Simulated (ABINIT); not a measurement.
Two runs on AlN (P6_3/mmc).

```cif
data_structure
_symmetry_space_group_name_H-M 'P 1'
_symmetry_Int_Tables_number 1
_cell_length_a 3.3121
_cell_length_b 3.3121
_cell_length_c 4.1876
_cell_angle_alpha 90.000
_cell_angle_beta 90.000
_cell_angle_gamma 120.000
_cell_volume 39.78
loop_
_atom_site_label
_atom_site_type_symbol
_atom_site_fract_x
_atom_site_fract_y
_atom_site_fract_z
_atom_site_occupancy
Al1 Al 0.33333 0.66667 0.75000 1
Al2 Al 0.66667 0.33333 0.25000 1
N3 N 0.33333 0.66667 0.25000 1
N4 N 0.66667 0.33333 0.75000 1
```

The cell and positions are those that the Materials Project relaxed with its own functionals (PBE, PBE+U or r2SCAN), kept fixed. This is not the form that AlN usually takes at ambient conditions.

The first (ABINIT, G0W0 on LDA, norm-conserving files, 3×3×2 mesh, 34 bands, screening to 106.1 eV, Godby-Needs plasmon pole) moved the gap on the mesh from 3.30 eV to 4.40 eV.

What gap does the second give (ABINIT, evGW0 on LDA, norm-conserving files, 3×3×2 mesh, 34 bands, screening to 106.1 eV, Godby-Needs plasmon pole, carried to self-consistency)?

4.59 eV, that is +0.19 eV from the first. Updating the levels in G widens the gap a little.

The 3×3×2 mesh is coarse for this cell, which bears on the long-range parts of exchange and screening.

Measured cost of this study's runs, whether or not they are used above (ABINIT, LDA, AlN, 4 atoms, cutoff 36 Ha), all on 4 MPI ranks of Arm Neoverse V1, shared host:

| run | k-mesh | bands | screening cutoff | frequencies | runs | wall time |
| --- | --- | --- | --- | --- | --- | --- |
| SCF | 6×6×6 | – | – | – | 1 | 11 s |
| states at fixed density | 3×3×2 | 38 | – | – | 1 | 6.3 s |
| screening | 3×3×2 | 34 | 3.9 Ha | plasmon pole | 1 | 3.7 s |
| G0W0 self-energy | 3×3×2 | 34 | 3.9 Ha | plasmon pole | 1 | 2.5 s |
| evGW0 self-energy, one cycle | 3×3×2 | 34 | 3.9 Ha | plasmon pole | 3 | 11 s each |

Each time is that of one step. Some steps read the files of earlier runs, which need not all be listed here.

[Paths, hosts, dates, memory and timing lines, banners, echoed tables and standing remarks are left out of the program output.]

[Logs are printed without paths, hosts, clocks, repeated set-up lines and the standing remarks that a program may print on its own settings, such as how far it seeks lower states.]

[Runs of the session that timed out or met a known fault of the program may be left out.]

[Hosts, paths, dates, database ids (printed as entryN), source tags and the programs' standing remarks are cut or masked in the printed files.]

[G0W0 gaps are taken among the corrected bands and points alone; a level outside them can change the order at an edge.]

[Where the unnamed code stands beside ABINIT at settings called matched, ABINIT's density can come from a denser mesh and the files from another edition; pairs whose starting gaps differed by over 0.03 eV were left out, so agreement reads better than it is.]
